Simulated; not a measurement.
Entries from a set of simulations; values are calculated unless marked as measured.

**LiTaF6 (R-3):H_i (+1), local modes and isotope shifts**

The cell holds 65 atoms: 8 Li, 8 Ta, 48 F and 1 H. Its edges and angles: a = 11.134 Å, b = 11.134 Å, c = 11.134 Å, α = 60.0°, β = 60.0°, γ = 60.0°. It derives from LiTaF6 (space group R-3). Nearest the centre at fractional (0.313, 0.606, 0.767): H65 at 0.91 Å, F31 at 1.20 Å, F27 at 1.58 Å, Li25 at 1.80 Å, F32 at 1.86 Å, F29 at 2.88 Å, F30 at 3.11 Å, Ta58 at 3.14 Å. The cell carries charge +1.

```yaml
method: plane-wave PAW DFT, PBEsol; finite-displacement force constants among the atoms nearest to a defect, the others at rest
program: unnamed code
settings: cutoff 420 eV, 1×1×1 k-mesh, smearing width 0.01 eV, host energy dense -1852.67 eV/atom, host miss at planned k 0.00193862 eV/atom, planned k 1x1x1 Gamma-centred, sites displaced 5, cell from the host's, relaxed in a run of its own
cost: 1 run, 3.2 min in all on 4 threads of Arm Neoverse V2, shared host (the runs of this entry)
notes: The cell carries charge +1 in a uniform background. One k-point samples the zone, so gaps and level spacings can miss the band edges. Limits: harmonic modes at zero temperature, the far atoms held, one cell of 65 atoms sampled at the zone centre, and PBEsol’s own bond lengths, which move frequencies by a few per cent.
atoms_displaced: 5
highest_modes: 1636, 1248, 960, 678 cm⁻¹
highest_mode_lies_on: H65, share 0.97
```

The highest mode among the displaced atoms lies at 1636 cm⁻¹, with a share of 0.97 on H65. More than 3 % above the host's highest zone-centre mode (698 cm⁻¹, from a linear-response run of the host's unit cell, which may be at another functional or a lower cutoff, so it is good to some per cent) lie 1636 cm⁻¹ (H65), 1248 cm⁻¹ (H65), 960 cm⁻¹ (H65). A mode above the host's spectrum can't spread into the crystal, and holding atoms can only lower the highest mode, so that one is local unless the host has higher modes off the zone centre.

[Logs are printed without paths, hosts, clocks, repeated set-up lines and the standing remarks that a program may print on its own settings, such as how far it seeks lower states.]

[Hosts, paths, dates, database ids (printed as entryN), source tags and the programs' standing remarks are cut or masked in the printed files.]
